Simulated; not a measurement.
The system is SiO2, space group P3_221.

```cif
data_structure
_symmetry_space_group_name_H-M 'P 1'
_symmetry_Int_Tables_number 1
_cell_length_a 4.9811
_cell_length_b 4.9811
_cell_length_c 5.4796
_cell_angle_alpha 90.000
_cell_angle_beta 90.000
_cell_angle_gamma 120.000
_cell_volume 117.74
loop_
_atom_site_label
_atom_site_type_symbol
_atom_site_fract_x
_atom_site_fract_y
_atom_site_fract_z
_atom_site_occupancy
Si1 Si 0.53027 0.53027 0.00000 1
Si2 Si 0.00000 0.46973 0.33333 1
Si3 Si 0.46973 0.00000 0.66667 1
O4 O 0.58646 0.85404 0.88109 1
O5 O 0.14596 0.73242 0.54775 1
O6 O 0.26758 0.41354 0.21442 1
O7 O 0.85404 0.58646 0.11891 1
O8 O 0.73242 0.14596 0.45225 1
O9 O 0.41354 0.26758 0.78558 1
```

Computed with an electronic-structure code: DFT, PBE, plane-wave PAW, default files, scalar-relativistic, independent-particle optical response without local fields. Settings: response mesh 6×6×4, line width 0.1 eV, cutoff 420 eV, fixed occupations. The atoms keep their fractional positions in the strained cell; they aren't relaxed. Excitons and phonon-assisted transitions are missing, and so are local fields; PBE gaps are as a rule too small, which pulls the onset down and ε∞ up.

**Question.** What does the calculation give for the Im ε against photon energy?

Light drives vertical transitions, so the absorption sets in only above the least direct gap, 5.99 eV, apart from the broadening. The most distinct maxima of the Im ε (E ∥ x or y) lie at 9.95 and 11.95 eV, the highest at 9.95 eV. It passes 3 % of its top at 7.1 eV.

The Im ε has structure finer than the step of the table below, so its rows give means over 0.5 eV, whole bins alone (the curve runs from 0 to 14 eV). Peaks (eV: height): E ∥ x or y 9.95: 3.69, 11.95: 2.80; E ∥ z 9.45: 3.74, 10.65: 2.84, 11.50: 3.30, 12.55: 3.04, 13.20: 2.69.

The Im ε by photon energy; means over each step:

```tsv
photon energy (eV)	E ∥ x or y	E ∥ z
5.5	0	0
6.0	0.00131	1.8e-4
6.5	0.00910	0.00423
7.0	0.0985	0.0962
7.5	0.526	0.548
8.0	0.842	0.870
8.5	1.27	1.35
9.0	2.09	2.84
9.5	2.75	3.39
10.0	3.36	2.31
10.5	3.09	2.49
11.0	2.40	2.24
11.5	2.33	2.62
12.0	2.67	2.34
12.5	2.44	2.80
13.0	2.34	2.44
13.5	2.35	2.01
```

Run time: 47 s on 4 threads of Arm Neoverse V1, shared host (SCF and optical response, PBE, SiO2, 9 atoms, k-mesh 6×6×5, cutoff 420 eV, dense mesh 6×6×4).

[Logs are printed without paths, hosts, clocks, repeated set-up lines and the standing remarks that a program may print on its own settings, such as how far it seeks lower states.]

[Hosts, paths, dates, database ids (printed as entryN), source tags and the programs' standing remarks are cut or masked in the printed files.]
